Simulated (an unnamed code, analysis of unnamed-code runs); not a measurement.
## A defect in a sheet: V_S in monolayer ZrS2

Question: what does V_S cost in monolayer ZrS2, which spin state does it take, and where do its states lie against the vacuum level? Model: a cell of 27 host atoms with 1 S taken out, with vacuum above and below.

Method: plane-wave PAW DFT, PBEsol; supercells relaxed in a periodic cell with vacuum, the primitive cell and the final single points with the Coulomb interaction cut along the normal, in the unnamed code.

**1. The starting structure**

The cell holds 26 atoms: 9 Zr and 17 S. Cell: a = 10.898 Å, b = 10.898 Å, c = 33.000 Å, α = 90.0°, β = 90.0°, γ = 120.0°. It derives from ZrS2 (ZrS2 monolayer (from P-3m1)), repeated 3×3×1. Vacuum lies along c. Nearest the centre at fractional (0.444, 0.556, 0.456): Zr13 at 2.54 Å, Zr21 at 2.54 Å, Zr10 at 2.54 Å, S6 at 3.57 Å, S17 at 3.57 Å, S14 at 3.57 Å, S5 at 3.63 Å, S16 at 3.63 Å.

Coordinates:

```xyz
26
Lattice="10.8980 0.0000 0.0000 -5.4490 9.4379 0.0000 0.0000 0.0000 33.0000" Properties=species:S:1:pos:R:3
Zr   -1.8163    3.1460   16.5000
S     0.0000    2.0973   15.0522
S     1.8163    1.0487   17.9478
Zr   -3.6327    6.2919   16.5000
S    -1.8163    5.2433   15.0522
S     0.0000    4.1946   17.9478
Zr   -5.4490    9.4379   16.5000
S    -3.6327    8.3893   15.0522
S    -1.8163    7.3406   17.9478
Zr    1.8163    3.1460   16.5000
S     3.6327    2.0973   15.0522
S     5.4490    1.0487   17.9478
Zr    0.0000    6.2919   16.5000
S     3.6327    4.1946   17.9478
Zr   -1.8163    9.4379   16.5000
S     0.0000    8.3893   15.0522
S     1.8163    7.3406   17.9478
Zr    5.4490    3.1460   16.5000
S     7.2653    2.0973   15.0522
S     9.0816    1.0487   17.9478
Zr    3.6327    6.2919   16.5000
S     5.4490    5.2433   15.0522
S     7.2653    4.1946   17.9478
Zr    1.8163    9.4379   16.5000
S     3.6327    8.3893   15.0522
S     5.4490    7.3406   17.9478
```

The cell's shortest repeat is 10.9 Å.

**2. The perfect sheet**

One layer is cut from the bulk crystal and relaxed, atoms and in-plane cell, with the Coulomb interaction cut along the normal so that the layer doesn't feel its images.

cell/input.yaml reads:

```yaml
crystal:
  lattice:
    - [3.691383, 0.0, 0.0]
    - [-1.845691, 3.196831, 0.0]
    - [0.0, 0.0, 26.874465]
  atoms:
    - { symbol: Zr, position: [0.0, 1.0, 0.5] }
    - { symbol: S, position: [0.3333333, 0.6666667, 0.4465205] }
    - { symbol: S, position: [0.6666667, 0.3333333, 0.5534795] }
  periodic: [true, true, false]
basis:
  ecutwfc: 420
  xc_grid: 2
hamiltonian:
  xc: pbesol
kpoints:
  mp_grid: { grid: [10, 10, 1] }
scf:
  occupations: { method: fermi_dirac, width: 0.02 }
  max_iter: 60
relax:
  f_tol: 0.005
  max_steps: 60
  cell: {}
output:
  forces: true
checkpoint:
  write: "../cell.run"
  compress: false
  write_wavefunctions: false
  write_every: 100000
```

Run with:

```sh
$ dft run input.yaml --threads 4 --pin off --max-ram 9420MiB --backend cpu --events-out ev --progress --plain --runs-dir out
```

Numbers of over 12 decimals in the logs are rounded to 6 here.

The log of the run:

```text
[... repeated set-up lines and file paths are left out, and long positions are rounded to six places ...]
Warning: crystal.periodic: the lattice vector that does not repeat stood 0.000° off the slab's normal, 26.874 Å along it as the deck builds it. [...]
crystal.periodic: the lattice vector that does not repeat stood 0.000° off the slab's normal, 26.874 Å along it as the deck builds it. [...]
Engine: dft, aarch64-unknown-linux-gnu
Pseudopotentials: kind: paw
Pseudopotential: Zr, paw, valence charge 12, recommended cutoff 420 eV (normal), Zr.paw
Pseudopotential: S, paw, valence charge 6, recommended cutoff 420 eV (normal), S.paw
Functional definition: PBEsol
  exchange = pbesol_x
  correlation = pbesol_c
Crystal: 3 atoms, lattice volume = 348.699 Å³
Basis set: ecut = 420 eV, 6807 PW (Γ), exchange–correlation on 50×50×400 points (8 copies of the dense FFT grid, shifted against one another)
Bands: 16, of which v1, the nominal top of the filled ones, is band 12 counted from 1 (11 counted from 0)
Symmetry: 12 space group operations
Space group: P-3m1 (ITA 164), of the structure as read, at distance tolerance 7.0e-5 Å
k-points: 14 of 100
Non-local potential: Zr, projectors of the file, l = 0: 3, l = 1: 2, l = 2: 2, l = 3: 2
Non-local potential: S, projectors of the file, l = 0: 2, l = 1: 2, l = 2: 2
PAW form: soft (Blöchl's): semilocal exchange-correlation on the pseudo side does not see the compensation charge
PAW frozen core: Zr, regenerated for the run's functional, and the local potential with it (the file was generated under x = pbe(κ = 0.804, μ = 0.219515), c = pbe(β = 0.066725))
PAW frozen core: S, regenerated for the run's functional, and the local potential with it (the file was generated under x = pbe(κ = 0.804, μ = 0.219515), c = pbe(β = 0.066725))
PAW one-centre angular grid: Zr, 590 points (default); XC on 64 Gauss nodes
PAW one-centre angular grid: S, 110 points (default); XC on 64 Gauss nodes
Initial density: superposition of atomic densities (neutral atoms: chi_scale 0, normalization atom), corrected by the library's trained network
Initial wavefunctions: pseudopotential atomic-orbital guess
Functional: x = pbesol(κ = 0.804, μ = 0.123457), c = pbesol(β = 0.046)
SCF iter   1: F=—  HF=-5903.101713 eV  |F-HF|=—  |Δ(HF+E_count)|=         —  Δρ=2.48e-3  dr2=4.20e-2  ethr=1.77e-3  ⟨swp⟩=13.5  Hψ=2078  notcnv=0
preconditioner: auto → none  [insulator: Δε(μ)=1.083 eV  Ē_g=7.597 eV  σ=0.020 eV  W_gap=1.00  n_scr=16 (ndim 8)  ℏωp=8.0 eV  f_vac=0.772  D(μ)=0.00/eV (n_scr^D=0)  ε∞_Penn≈2.1]
SCF iter   2: F=—  HF=-5903.102415 eV  |F-HF|=—  |Δ(HF+E_count)|=   7.02e-4  Δρ=2.01e-3  dr2=4.56e-2  ethr=1.75e-4  ⟨swp⟩=4.7  Hψ=697  notcnv=0
[...]
relax step   1: F+E_penalty+E_count = -5903.09398893 eV  Δ(F+E_penalty+E_count) = +0.000e0 eV  max|allowed force component| = 1.897e-1 eV/Å  Δτ_max = 0.0000 Å  P = -1.850 N/m  Ω = 348.699 Å³  fix = [c, alpha, beta]  reactions: c -0.000 N/m  (7 SCF iters, dr2 threshold 1.00e-7 eV, accepted)
[...]
relax step   2: F+E_penalty+E_count = -5903.11164949 eV  Δ(F+E_penalty+E_count) = -1.766e-2 eV  max|allowed force component| = 1.556e-1 eV/Å  Δτ_max = 0.0057 Å  P = +0.251 N/m  Ω = 338.810 Å³  energy of the carried Pulay correction = +1.764e-4 eV  fix = [c, alpha, beta]  reactions: c +0.000 N/m  (6 SCF iters, dr2 threshold 3.00e-7 eV, accepted)
[...]
relax step   5: F+E_penalty+E_count = -5903.11373410 eV  Δ(F+E_penalty+E_count) = +1.787e-4 eV  max|allowed force component| = 2.629e-3 eV/Å  Δτ_max = 0.0000 Å  P = +0.026 N/m  Ω = 337.692 Å³  fix = [c, alpha, beta]  reactions: c +0.000 N/m  stress off target by 2.57e-2 N/m on what of the cell is left free  SCF on the basis re-selected at this cell (its energy is not comparable with the rows above)  (6 SCF iters)
basis re-selected at this cell: Δ(F+E_penalty+E_count) = +1.787e-4 eV, ΔP = -0.001 N/m vs the last step (what re-selecting the basis moved, of the pressure what is left beyond the Pulay correction that the steps carried, after the strain that the cell walked [...]
SCF converged after 6 iterations
Free energy (F): -5903.113734 eV
Harris-Foulkes:  -5903.113734 eV  (|F-HF|=3.00e-11)
Internal energy: -5903.113734 eV  (E = F + TS)
E sigma→0 (E₀):  -5903.113734 eV
Fermi energy:    -5.865735 eV
--- Per-component energies (eV) ---
  E_band       = -484.528546
  E_kinetic    = 546.845056
  E_local      = -28575.102181  (includes V_loc(G=0)·N_el)
  E_nonlocal   = 136.645928
  E_hartree    = 13931.776601
  E_xc         = -353.434082
  E_vxc        = -365.896186  (∫ρ·V_xc dr)
  E_paw        = -4067.733251  (= ΣΔE_a)
  E_vpaw       = -90.574336  (= ΣTr[D̂ρ^β])
  E_aug_tail   = 0.000025  (compensation charges beyond the density's cutoff)
  E_ewald      = 12477.598551
  E_core_change = 0.289619  (= ΣΔE_core)
  E_smearing   = -0.000000  (= −TS)
  E_closure    = -0.000000  (closes the sum)
  Σ components = -5903.113734   (vs F -5903.113734, Δ=0.00e0)
--- Forces (eV/Å), atoms counted from 1 ---
  atom   1  Zr    -0.00000000     0.00000000     0.00000000
  atom   2  S      0.00000000    -0.00000000    -0.00262874
  atom   3  S     -0.00000000     0.00000000     0.00262874
  max |Σ_I F_I| component: 3.70e-17 eV/Å
--- 2D stress c σ (N/m, compression-positive) ---
        0.025726      -0.000000       0.000000
       -0.000000       0.025726       0.000000
        0.000000       0.000000       0.000000
  P = ½ c Tr σ = 0.0257 N/m
--- Relaxed structure (4 steps of the walk, 4 accepted, 1 SCFs on fresh bases) ---
  F+E_penalty+E_count = -5903.11373410 eV   max|allowed force component| = 2.629e-3 eV/Å   (the final SCF, on the basis selected at the relaxed cell)
  cell:  # Å, volume = 337.6920 Å³
    - [3.632655, -2.840824894729459e-7, 0]
    - [-1.816327, 3.145972, 0]
    - [0, 0, 29.54893180387]
  atoms:
    - { symbol: Zr, position: [5.551115123125783e-17, 1.0, 0.454745] }
    - { symbol: S, position: [0.333333, 0.666667, 0.405749] }
    - { symbol: S, position: [0.666667, 0.333333, 0.503741] }
```

It took 6 s on 4 threads of Arm Neoverse V2, shared host; peak memory 0.61 GiB; 21 s of CPU time.

The in-plane vectors went from 3.691 and 3.691 Å, as in the bulk, to 3.633 and 3.633 Å; the layer is 2.90 Å thick between its outer atoms.

**3. Does the sheet stay flat and symmetric?**

The defect-free supercell is relaxed from atoms displaced by 0.08 Å at random. A buckling or a charge-density wave of the sheet itself would otherwise be counted to the defect.

pristine.relax/input.yaml reads:

```yaml
crystal:
  lattice:
    - [10.8979652788, -8.522e-07, 0.0]
    - [-5.4489819013, 9.4379152071, 0.0]
    - [0.0, 0.0, 15.0]
  atoms:
    - { symbol: Zr, position: [0.0, 0.3333333333, 0.5] }
    - { symbol: S, position: [0.1111111111, 0.2222222222, 0.4034820232] }
    - { symbol: S, position: [0.2222222222, 0.1111111111, 0.5965179768] }
    - { symbol: Zr, position: [0.0, 0.6666666667, 0.5] }
[... 17 atom lines left out ...]
    - { symbol: Zr, position: [0.6666666667, 0.6666666667, 0.5] }
    - { symbol: S, position: [0.7777777778, 0.5555555556, 0.4034820232] }
    - { symbol: S, position: [0.8888888889, 0.4444444444, 0.5965179768] }
    - { symbol: Zr, position: [0.6666666667, 1.0, 0.5] }
    - { symbol: S, position: [0.7777777778, 0.8888888889, 0.4034820232] }
    - { symbol: S, position: [0.8888888889, 0.7777777778, 0.5965179768] }
basis:
  ecutwfc: 420
  xc_grid: 2
hamiltonian:
  xc: pbesol
kpoints:
  mp_grid: { grid: [2, 2, 1] }
scf:
  occupations: { method: fermi_dirac, width: 0.01 }
  max_iter: 60
output:
  forces: true
relax:
  f_tol: 0.015
  max_steps: 100
  random_displacement: { amplitude: 0.08, seed: 8123 }
```

The log of the run:

```text
[...]
Crystal: 27 atoms, lattice volume = 1542.811 Å³
Basis set: ecut = 420 eV, 30183 PW (Γ), exchange–correlation on 150×150×216 points (8 copies of the dense FFT grid, shifted against one another)
Bands: 135, of which v1, the nominal top of the filled ones, is band 108 counted from 1 (107 counted from 0)
Symmetry: 1 space group operations
k-points: 4
[...]
SCF iter   1: F=—  HF=-53127.209231 eV  |F-HF|=—  |Δ(HF+E_count)|=         —  Δρ=3.23e-3  dr2=3.07e-1  ethr=1.77e-3  ⟨swp⟩=7.2  Hψ=2290  notcnv=0  defer=42
[...]
SCF iter   7: F=-53127.152824 eV  HF=-53127.152826 eV  |F-HF|=2.27e-6  |Δ(HF+E_count)|=   1.99e-6  Δρ=8.69e-6  dr2=4.05e-6  ethr=2.60e-9  ⟨swp⟩=5.0  Hψ=1726  notcnv=0
SCF 1 converged in 7 iterations: F = -53127.152824 eV  dr2 = 4.05e-6
[...]
- { symbol: Zr, position: [0.000616, 0.666928, 0.500058] }
    - { symbol: S, position: [0.111721, 0.555819, 0.403549] }
    - { symbol: S, position: [0.222800, 0.444808, 0.596562] }
    - { symbol: Zr, position: [0.000621, 1.000265, 0.500116] }
    - { symbol: S, position: [0.111720, 0.889185, 0.403591] }
    - { symbol: S, position: [0.222871, 0.778043, 0.596487] }
    - { symbol: Zr, position: [0.333967, 0.333599, 0.500275] }
    - { symbol: S, position: [0.445097, 0.222593, 0.403697] }
    - { symbol: S, position: [0.556123, 0.111297, 0.596587] }
    - { symbol: Zr, position: [0.333947, 0.666934, 0.499999] }
[...]
- { symbol: Zr, position: [0.333950, 1.000260, 0.500012] }
[...]
- { symbol: Zr, position: [0.667293, 0.333591, 0.500207] }
[...]
- { symbol: Zr, position: [0.667294, 0.666947, 0.499966] }
    - { symbol: S, position: [0.778384, 0.555729, 0.403610] }
    - { symbol: S, position: [0.889605, 0.444753, 0.596559] }
    - { symbol: Zr, position: [0.667285, 1.000262, 0.500131] }
    - { symbol: S, position: [0.778443, 0.889225, 0.403597] }
    - { symbol: S, position: [0.889472, 0.778000, 0.596518] }
[key lines of the parts left out:]
SCF converged after 6 iterations
Free energy (F): -53127.920737 eV
Fermi energy:    -0.594140 eV
```

Elapsed: 45 s, on 4 threads; peak memory 4.1 GiB; 2.9 min of CPU time.

A first try of the k-points missed the dense mesh's energy by 64 meV an atom, so the mesh was refined. At a 2×2×1 Γ-centred mesh the symmetric supercell lies within 4 meV an atom of the primitive cell's dense mesh.

It returns to the energy of the symmetric cell, so the symmetric sheet is kept as the host.

**4. Band edges against the vacuum level**

With the interaction cut along the normal, the potential far from the sheet is the zero of energy, so band edges and defect states of different cells share one scale, as long as a cell has no dipole along the normal.

host/input.yaml reads:

```yaml
crystal:
  lattice:
    - [3.6326550929, -2.841e-07, 0.0]
    - [-1.8163273004, 3.1459717357, 0.0]
    - [0.0, 0.0, 33.0]
  atoms:
    - { symbol: Zr, position: [0.0, 1.0, 0.5] }
    - { symbol: S, position: [0.3333333333, 0.6666666667, 0.4561281924] }
    - { symbol: S, position: [0.6666666667, 0.3333333333, 0.5438718076] }
  periodic: [true, true, false]
basis:
  ecutwfc: 420
  xc_grid: 2
hamiltonian:
  xc: pbesol
kpoints:
  mp_grid: { grid: [6, 6, 1] }
  band_path: { path: [VBM, CBM], npoints: 1 }
scf:
  occupations: { method: fixed }
  max_iter: 60
output:
  forces: true
  eigenvalues: true
  write_potential: true
  volumetric_format: npy
```

The log of the run:

```text
[...]
Crystal: 3 atoms, lattice volume = 377.132 Å³
Basis set: ecut = 420 eV, 7287 PW (Γ), exchange–correlation on 50×50×450 points (8 copies of the dense FFT grid, shifted against one another)
Bands: 16, of which v1, the nominal top of the filled ones, is band 12 counted from 1 (11 counted from 0)
Symmetry: 12 space group operations
[...]
k-points: 7 of 36
[...]
SCF iter   1: F=—  HF=-5903.107833 eV  |F-HF|=—  |Δ(HF+E_count)|=         —  Δρ=2.14e-3  dr2=3.24e-2  ethr=1.77e-3  ⟨swp⟩=7.1  Hψ=719  notcnv=0  defer=13
[...]
SCF iter   7: F=-5903.102296 eV  HF=-5903.102296 eV  |F-HF|=4.59e-9  |Δ(HF+E_count)|=   1.12e-7  Δρ=8.34e-7  dr2=5.10e-9  ethr=4.17e-10  ⟨swp⟩=24.6  Hψ=1396  notcnv=0
SCF 1 converged in 7 iterations: F = -5903.102296 eV  dr2 = 5.10e-9
[...]
NSCF: frozen V_eff on 7 k-points
[...]
WARN: The output density's exchange-correlation potential varies sharply where the density is thin. Do not read a vacuum level from v_tot or v_xc, or from such a field of the output density. [...]
SCF converged after 7 iterations
Free energy (F): -5903.102296 eV
[...]
Internal energy: -5903.102296 eV  (E = F + TS)
E sigma→0 (E₀):  -5903.102296 eV
Fermi energy:    -6.375084 eV
[...]
--- Forces (eV/Å), atoms counted from 1 ---
  atom   1  Zr    -0.00000000     0.00000000     0.00000000
  atom   2  S      0.00000000    -0.00000000     0.00825837
  atom   3  S     -0.00000000     0.00000000    -0.00825837
  max |Σ_I F_I| component: 9.25e-18 eV/Å
--- Band table (eV; the first three rows and the last of 7) ---
[...]
[... further k-points left out ...]
```

Wall time 2.3 s (4 threads); peak memory 0.58 GiB; 7.9 s of CPU time.

The band edges were searched for over the zone, on the density of this mesh. The valence top lies 6.38 eV and the conduction bottom 5.34 eV below the vacuum level: a gap of 1.03 eV.

[end of part 1 of 3]

[Logs are printed without paths, hosts, clocks, repeated set-up lines and the standing remarks that a program may print on its own settings, such as how far it seeks lower states.]

[Hosts, paths, dates, database ids (printed as entryN), source tags and the programs' standing remarks are cut or masked in the printed files.]

[Maps of the electrostatic potential energy from the unnamed code leave out the sawtooth potential of an applied field or a dipole correction, so their vacuum need not be flat.]
